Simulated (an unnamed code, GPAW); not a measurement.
# Optical response of a layer of SiSe2 (model structure), part 2 of 2

A sheet has no bulk dielectric constant, so the results for SiSe2 (model structure) are given per area. The structure is a model built here, which may or may not match a known phase. The cell is first relaxed with the unnamed code.

GPAW 26.7.0; DFT, PBE, plane-wave PAW (GPAW data sets), scalar-relativistic, RPA, optical limit.

So far: Starting point; Relaxation.

## Step 3: Ground state

First the ground state: is it a metal or has it a gap?

This step: DFT, PBE, plane-wave PAW (GPAW data sets), scalar-relativistic, ground state (GPAW 26.7.0).

The cell differs from the one that the last finished run ended in (c 29.505 → 19.056 Å).

gs.py

```python
from ase import Atoms
from ase.dft.bandgap import bandgap
from gpaw import GPAW, PW, FermiDirac

atoms = Atoms(['Se', 'Se', 'Si'],
              cell=[[3.50972556, 0.00000000, 0.00000000],
                    [-1.75486278, 3.03951149, 0.00000000],
                    [0.00000000, 0.00000000, 19.05572800]],
              scaled_positions=[[0.33333333, 0.66666667, 0.42467219],
                                [0.66666667, 0.33333333, 0.57532781],
                                [0.00000000, 0.00000000, 0.50000000]],
              pbc=[True, True, False])
atoms.calc = GPAW(mode=PW(500), xc='PBE', kpts={'size': (7, 7, 1), 'gamma': True},
                  occupations=FermiDirac(0.05), maxiter=150, txt='gs.txt')
print('energy (eV)', atoms.get_potential_energy())
print('Fermi level (eV)', atoms.calc.get_fermi_level())
print('valence electrons', atoms.calc.get_number_of_electrons())
print('gap (eV)', bandgap(atoms.calc, output=None)[0])
print('direct gap (eV)', bandgap(atoms.calc, direct=True, output=None)[0])
atoms.calc.write('gs.gpw')
```

Started as:

```sh
$ OMP_NUM_THREADS=1 python gs.py
```

Numbers of over 12 decimals in the logs are rounded to 6 here.

The program printed:

```text
__  _  _
 | _ |_)|_||  |
 |__||  | ||/\| - 26.7.0

Versions:
  Python: 3.12.14
  ASE:    3.29.0
  Numpy:  2.5.5
  Scipy:  1.18.1
  Libxc:  7.0.0

Input parameters:
  mode=PW(ecut=500.0),
  kpts=MonkhorstPack(size=(7, 7, 1), gamma=True),
  maxiter=150,
  occupations=Occupations(name='fermi-dirac', width=0.05, fixmagmom=False),
  xc=XC(name='PBE')

Diagonalizing LCAO Hamiltonian
Converting LCAO to pw mode

            Se

       SiSe

Atoms  # Å, Bohr magnetons
|   | symbol |         x |        y |         z |    initial magnetic moments |
| 0 |     Se | -0.000000 | 2.026341 |  8.092438 | ( 0.0000,  0.0000,  0.0000) |
| 1 |     Se |  1.754863 | 1.013170 | 10.963290 | ( 0.0000,  0.0000,  0.0000) |
| 2 |     Si |  0.000000 | 0.000000 |  9.527864 | ( 0.0000,  0.0000,  0.0000) |

Unit cell  # Å
| periodic |         x |        y |         z |   lengths |     angles |
|      yes |  3.509726 | 0.000000 |  0.000000 |  3.509726 |  90.000000 |
|      yes | -1.754863 | 3.039511 |  0.000000 |  3.509726 |  90.000000 |
|       no |  0.000000 | 0.000000 | 19.055728 | 19.055728 | 120.000000 |

Number of symmetries: 4
Symmetry operations  # r_c * U_cc + t_c -> r_c
|   | kind |            matrix            |
| 0 |  E   |  1, 0, 0,  0, 1, 0,  0, 0, 1 |
| 1 |  C2  |  1, 0, 0, -1,-1, 0,  0, 0,-1 |
| 2 |  σ   | -1, 0, 0,  1, 1, 0,  0, 0, 1 |
| 3 |  i   | -1, 0, 0,  0,-1, 0,  0, 0,-1 |

BZ-sampling:
  Number of BZ points: 49
  Number of IBZ points: 16

  Monkhorst-Pack size: [7, 7, 1]
  Monkhorst-Pack shift: [0, 0, 0]

K-points  # in reciprocal-cell coordinates
|     |                                coordinates |     weight |
|   0 | (  0.00000000,   0.00000000,   0.00000000) | 0.02040816 |
|   1 | (  0.00000000,   0.14285714,   0.00000000) | 0.04081633 |
|   2 | (  0.00000000,   0.28571429,   0.00000000) | 0.04081633 |
|   3 | (  0.00000000,   0.42857143,   0.00000000) | 0.04081633 |
|   4 | (  0.14285714,   0.00000000,   0.00000000) | 0.08163265 |
|   5 | (  0.14285714,   0.14285714,   0.00000000) | 0.08163265 |
|   6 | (  0.14285714,   0.28571429,   0.00000000) | 0.08163265 |
|   7 | (  0.14285714,   0.42857143,   0.00000000) | 0.04081633 |
|   8 | (  0.28571429,  -0.14285714,   0.00000000) | 0.04081633 |
|   9 | (  0.28571429,   0.00000000,   0.00000000) | 0.08163265 |
| ... |                                            |            |
|  15 | (  0.42857143,   0.42857143,   0.00000000) | 0.08163265 |

Plane wave coefficients: 5197
Cutoff: 500.0 eV

Spin-components: 1 (collinear spins)
Bands:           12
Projectors:      15
Spin-degeneracy: 2
Datatype:        complex128

Parallelization:
  kpt:    1
  domain: 1
  band:   1

Density:
  Valence electrons: 16.0
  Components: 1
  Grid points: [ 20  20 100]
  Charge: 0.0  # |e|

Potential:
  Grid points: [ 20  20 100]

species:
  Se:
    name:    Selenium
    id:
    Z:       34.0
    valence: 6
    core:    28
    charge:  0.0  # [|e|]
    compensation charges:
      type: gauss
      rc: 0.27  # [Å]
      lmax: 2
    cutoffs:
      filter: 1.77  # [Å]
      core: 2.67  # [Å]
    projectors
    | kind |    occ | energy [eV] | rcut [Å] |
    |   4s |  2.000 |     -17.277 |    0.847 |
    |   4p |  4.000 |      -6.512 |    1.005 |
    |    s |        |       9.935 |    0.847 |
    |    p |        |      20.699 |    1.005 |
    |    d |        |       0.000 |    0.847 |

    Using partial waves for Se as LCAO basis

  Si:
    name:    Silicon
    id:
    Z:       14.0
    valence: 4
    core:    10
    charge:  0.0  # [|e|]
    compensation charges:
      type: gauss
      rc: 0.33  # [Å]
      lmax: 2
    cutoffs:
      filter: 1.86  # [Å]
      core: 2.06  # [Å]
    projectors
    | kind |    occ | energy [eV] | rcut [Å] |
    |   3s |  2.000 |     -10.812 |    1.058 |
    |   3p |  2.000 |      -4.081 |    1.058 |
    |    s |        |      16.399 |    1.058 |
    |    p |        |      23.130 |    1.058 |
    |    d |        |       0.000 |    1.058 |

    Using partial waves for Si as LCAO basis

Reference energy: -140093.408511  # eV

eigensolver:
  PPCG
  Converge bands: occupied
  niter=2

density mixing:
  MSR1-Mixer
  Pratt-step length: 0.05
  Maximum mixing coefficient: 0.75
  Old densities: 10
  SVD Regularization: 0.005
  Good broyden scale: 1.0
  Trust region scale: 1.0
  Backstep threshold: 4.0
  History deletion threshold: 6.0
  Fourier metric: weight=20.0, sigma=0.015

occupation numbers:
  Fermi-Dirac:
    width: 0.0500  # eV

poisson solver:
  ecut: 4000.0  # eV

xc functional:
  name: PBE with 2 nearest neighbor stencil

convergence criteria:
- Maximum [total energy] change in last 3 cyles: 0.0005 eV / valence electron
- Maximum integral of absolute [dens]ity change: 0.0001 electrons / valence electron
- Maximum integral of absolute [eigenst]ate change: 4e-08 eV^2 / valence electron
maximum number of iterations: 150

SCF iterations
|iter     |      energy | eigst |  dens |
|iter:   1||  -13.406987 | -0.17 |       |
|iter:   2||  -13.408734 | -1.90 | -1.08 |
|iter:   3||  -13.351450 | -2.22 | -1.11 |
|iter:   4||  -13.354842 | -3.02 | -1.65 |
|iter:   5||  -13.355683c| -3.59 | -2.19 |
|iter:   6||  -13.355361c| -4.17 | -2.50 |
|iter:   7||  -13.355424c| -4.92 | -2.91 |
|iter:   8||  -13.355426c| -5.68 | -3.85 |
|iter:   9||  -13.355426c| -6.30 | -4.42c|
|iter:  10||  -13.355426c| -6.99 | -4.90c|
|iter:  11||  -13.355426c| -7.57c| -5.42c|

Converged in 11 steps
Energy contributions relative to reference atoms: (reference = -140093.408511)

Energy contributions:
  Kinetic:          17.364816
  Coulomb:         -15.558990
  Zero:             -0.075043
  External:          0.000000
  Xc:              -15.086016
  Entropy:          -0.000387
  Spinorbit:         0.000000
  ----------------------------
  Free energy:     -13.355620
  Extrapolated:    -13.355426

dipole moment: (-3.798910, -6.579905, 0.000128)  # |e|*Ang

Fermi level: -1.762
Eigenvalues  # (at kpt = [0.000, 0.000, 0.000])
| band index |      eig [eV] | occ [0-2] |
|          0 |       -16.962 |     2.000 |
|          1 |       -14.993 |     2.000 |
|          2 |        -8.026 |     2.000 |
|          3 |        -3.487 |     2.000 |
|          4 |        -2.588 |     2.000 |
|          5 |        -2.588 |     2.000 |
|          6 |        -2.399 |     2.000 |
|          7 |        -2.399 |     2.000 |
|          8 |         0.153 |     0.000 |
|          9 |         1.417 |     0.000 |
|         10 |         2.260 |     0.000 |
|         11 |         2.260 |     0.000 |

Gap: 0.611 eV
Transition (v -> c):
  (s=0, k=1, n=7, [0.00, 0.14, 0.00]) -> (s=0, k=13, n=8, [0.43, 0.00, 0.00])
Direct/indirect transitions are different
Direct gap: 1.177 eV
Transition at: (s=0, k=3, n=7, [0.00, 0.43, 0.00])
vacuum-level: 3.596  # V

--- standard output ---
energy (eV) -13.355426
Fermi level (eV) -1.761911
valence electrons 16.0
gap (eV) 0.611138
direct gap (eV) 1.176926
```

Read-outs, printed or worked out from the files:

| Property | Result |
| --- | --- |
| energy | -13.36 eV |
| Fermi energy | -1.762 eV |
| gap on the k-mesh | 0.6111 eV |
| direct gap on the mesh | 1.177 eV |
| electrons | 16 |

There is a gap, 0.61 eV on this mesh (points off the mesh can give less), so no carriers' term is needed.

## Step 4: Bands for the response

The response needs many more empty bands than the density does.

This step: DFT, PBE, plane-wave PAW (GPAW data sets), scalar-relativistic, bands at fixed density (GPAW 26.7.0).

nscf.py

```python
from ase.dft.bandgap import bandgap
from gpaw import GPAW, FermiDirac

calc = GPAW('gs.gpw').fixed_density(kpts={'size': (18, 18, 1), 'gamma': True}, nbands=50, convergence={'bands': 44},
                                    occupations=FermiDirac(0.001), txt='nscf.txt')
print('gap (eV)', bandgap(calc, output=None)[0])
print('direct gap (eV)', bandgap(calc, direct=True, output=None)[0])
print('top band over the Fermi level (eV)', min(calc.get_eigenvalues(kpt=k)[43] for k in range(len(calc.get_ibz_k_points()))) - calc.get_fermi_level())
calc.write('full.gpw', mode='all')
```

Started as:

```sh
$ OMP_NUM_THREADS=1 python nscf.py
```

The program printed:

```text
Diagonalizing LCAO Hamiltonian
Converting LCAO to pw mode
convergence criteria:
- Maximum integral of absolute [eigenst]ate change: 4e-08 eV^2 / valence electron
maximum number of iterations: 150

SCF iterations
|iter     |      energy | eigst |  dens |
|iter:   1||             | +3.69 |       |
|iter:   2||             | +2.28 |       |
|iter:   3||             | +1.25 |       |
|iter:   4||             | +0.17 |       |
|iter:   5||             | -0.85 |       |
|iter:   6||             | -1.72 |       |
|iter:   7||             | -2.58 |       |
|iter:   8||             | -3.32 |       |
|iter:   9||             | -4.04 |       |
|iter:  10||             | -4.61 |       |
|iter:  11||             | -5.08 |       |
|iter:  12||             | -5.45 |       |
|iter:  13||             | -5.78 |       |
|iter:  14||             | -6.03 |       |
|iter:  15||             | -6.36 |       |
|iter:  16||             | -6.69 |       |
|iter:  17||             | -7.02 |       |
|iter:  18||             | -7.40c|       |
SCF steps: 18
  __  _  _
 | _ |_)|_||  |
 |__||  | ||/\| - 26.7.0

Versions:
  Python: 3.12.14
  ASE:    3.29.0
  Numpy:  2.5.5
  Scipy:  1.18.1
  Libxc:  7.0.0

Input parameters:
  mode=PW(ecut=500.0),
  convergence={'bands': 44},
  gpts=array([ 20,  20, 100]),
  kpts=MonkhorstPack(size=(18, 18, 1), gamma=True),
  maxiter=150,
  nbands=50,
  occupations=Occupations(name='fermi-dirac', width=0.001, fixmagmom=False),
  parallel={},
  xc=XC(name='PBE')

--- standard output ---
gap (eV) 0.493257
direct gap (eV) 1.088462
top band over the Fermi level (eV) 18.250239
```

This step gave:

```
gap on the k-mesh      : 0.4933 eV
direct gap on the mesh : 1.088 eV
```

## Step 5: Dielectric function, RPA

Transitions between filled and empty bands, summed over the zone, give the optical response, so mesh, band count and broadening shape it.

The induced potential is part of this response.

This step: DFT, PBE, plane-wave PAW (GPAW data sets), scalar-relativistic, RPA, optical limit (GPAW 26.7.0).

df.py

```python
from gpaw.response.df import DielectricFunction

df = DielectricFunction('full.gpw', frequencies={'type': 'nonlinear', 'domega0': 0.03, 'omega2': 8},
                        ecut=30,
                        eta=0.2,
                        nbands=44,
                        truncation='2D',
                        txt='df.txt')
for direction in ['x', 'z']:
    df.get_polarizability(xc='RPA', direction=direction, filename=f'df_{direction}.csv')
```

Started as:

```sh
$ OMP_NUM_THREADS=1 python df.py
```

The program printed:

```text
Using integrator: PointIntegrator
NonLinearFrequencyDescriptor(from 0.000 to 36.497 eV, 422 points)
Nonperiodic BCs:  [False False  True]
Using integrator: PointIntegrator
NonLinearFrequencyDescriptor(from 0.000 to 36.497 eV, 422 points)
Nonperiodic BCs:  [False False  True]

Calculating chi0 body with:
    Ground state adapter containing:
    Number of spins: 1
    Number of kpoints: 324
    Number of irreducible kpoints: 91
    Number of completely occupied states: 8
    Number of partially occupied states: 8

    Linear response parametrization:
    q_c: [0.0, 0.0, 0.0]
    Number of frequency points: 422
    Planewave cutoff: 30.0
    Number of bands: 44
    Number of planewaves: 83
    Broadening (eta): 0.2

Integrating chi0 body.

Symmetries of q_c:
    Direct symmetries (Uq -> q): 4
    Indirect symmetries (TUq -> q): 0
In total 4 allowed symmetries.

91 groups of equivalent kpoints. 71.913580% reduction.

Integral kind: spectral function

Calculating chi0 optical extensions with:
    Ground state adapter containing:
    Number of spins: 1
    Number of kpoints: 324
    Number of irreducible kpoints: 91
    Number of completely occupied states: 8
    Number of partially occupied states: 8

    Linear response parametrization:
    Number of frequency points: 422
    Planewave cutoff: 30.0
    Number of bands: 44
    Number of planewaves: 83
    Broadening (eta): 0.2
Integrating chi0 head and wings.

Symmetries of q_c:
    Direct symmetries (Uq -> q): 4
    Indirect symmetries (TUq -> q): 0
In total 4 allowed symmetries.

91 groups of equivalent kpoints. 71.913580% reduction.

Integral kind: spectral function wings
```

Read-outs, printed or worked out from the files:

* static polarisability along x: 4.599 Å

Some rows of df_x.csv (energy; Re and Im without local fields; Re and Im with them):

```text
0.000000, 5.107822, 0.000000, 4.599487, 0.000000
0.460735, 5.191634, 0.079047, 4.676530, 0.073002
0.943989, 5.504863, 0.247758, 4.966403, 0.234287
1.451455, 5.857145, 0.784276, 5.262596, 0.753298
1.984998, 6.118710, 1.334615, 5.447697, 1.240739
2.546682, 6.920758, 2.088434, 6.138377, 1.909850
3.138794, 7.539377, 3.978841, 6.612742, 3.544808
3.763875, 6.427675, 8.027504, 5.789228, 6.931959
4.424758, 1.869257, 7.339359, 1.553171, 6.598706
5.124608, 0.035809, 8.066763, 0.016473, 6.858810
5.866977, -1.322734, 6.134507, -0.805298, 4.813061
6.655862, -2.670946, 4.545722, -1.436903, 4.222122
7.495775, -1.991925, 2.683065, -1.940477, 2.679385
8.391833, -2.023267, 1.993627, -1.774875, 1.824888
9.349861, -1.950149, 1.358153, -1.675028, 1.342170
10.376517, -1.525835, 0.768860, -1.374803, 0.777326
11.479449, -1.191426, 0.675778, -1.050716, 0.657202
12.667487, -1.018497, 0.568109, -0.869081, 0.543872
13.950874, -0.889676, 0.470341, -0.707991, 0.439691
15.341572, -0.771208, 0.272654, -0.664286, 0.329761
16.853625, -0.639889, 0.211758, -0.552269, 0.239232
```

Sum at mesh points, not converged in k; values under the direct gap are tails of Lorentzian lines. Absorbance of the free sheet, E ∥ x against photon energy; read off at these points:

photon energy (eV), absorbance of the free sheet, E ∥ x (%) and a bar:
```
      0.0        0.0 
      1.0        0.2 
      2.0        1.6 ###
      3.0        5.4 #########
      4.0       16.4 ###########################
      5.0       17.8 #############################
      5.2       18.3 ##############################
      6.0       15.2 #########################
      7.0       12.9 #####################
      8.0       10.3 #################
      9.0        8.4 ##############
     10.0        5.7 #########
     11.0        4.7 ########
     12.0        4.5 #######
     13.0        4.2 #######
     14.0        3.8 ######
     15.0        3.3 #####
     16.0        3.0 #####
     17.0        2.5 ####
     18.0        2.3 ####
```

Sum at mesh points, not converged in k; values under the direct gap are tails of Lorentzian lines. The Im polarisability per area by photon energy; read off at these points:

| photon energy (eV) | E ∥ x (Å) | E ∥ z (Å) |
| --- | --- | --- |
| 0 | 0 | 0 |
| 1 | 0.275 | 6.7e-4 |
| 2 | 1.25 | 0.00161 |
| 3 | 3.00 | 0.00332 |
| 4 | 7.82 | 0.0106 |
| 5 | 6.90 | 0.0135 |
| 6 | 4.72 | 0.0444 |
| 7 | 3.34 | 0.0597 |
| 8 | 2.26 | 0.0825 |
| 9 | 1.60 | 0.112 |
| 10 | 0.945 | 0.105 |
| 11 | 0.706 | 0.162 |
| 12 | 0.621 | 0.145 |
| 13 | 0.524 | 0.175 |
| 14 | 0.443 | 0.185 |
| 15 | 0.362 | 0.221 |
| 16 | 0.304 | 0.333 |
| 17 | 0.235 | 0.520 |
| 18 | 0.208 | 0.652 |

The absorbance of the free sheet, E ∥ x has its highest peak at 5.17 eV. 

## Step 6: Outcome

```
static polarisability along x : 4.60 Å
```

In words: At this level (PBE, RPA) the SiSe2 sheet has a static in-plane polarisability of 4.60 Å and absorbs 2.2 % of green light at normal incidence. On the mesh the gap is 0.49 eV and the least direct gap 1.09 eV, so on this mesh the band edges lie at different points. Excitons and phonon-assisted transitions are missing; PBE gaps are as a rule too small, which pulls the onset down and the polarisability up. The curves end at 18 eV, about where the summed bands run out. GPAW gives the polarisability directly, with the Coulomb interaction cut off across the sheet. The sum runs over mesh points 0.11 Å⁻¹ apart with no interpolation, so peaks are partly noise of the mesh; over so small a direct gap single mesh points weigh heavily, so ε∞, n and their changes from run to run can be far off.

[Machine, clock and banner lines and Python warnings are left out of the logs.]

[Logs are printed without paths, hosts, clocks, repeated set-up lines and the standing remarks that a program may print on its own settings, such as how far it seeks lower states.]

[Hosts, paths, dates, database ids (printed as entryN), source tags and the programs' standing remarks are cut or masked in the printed files.]
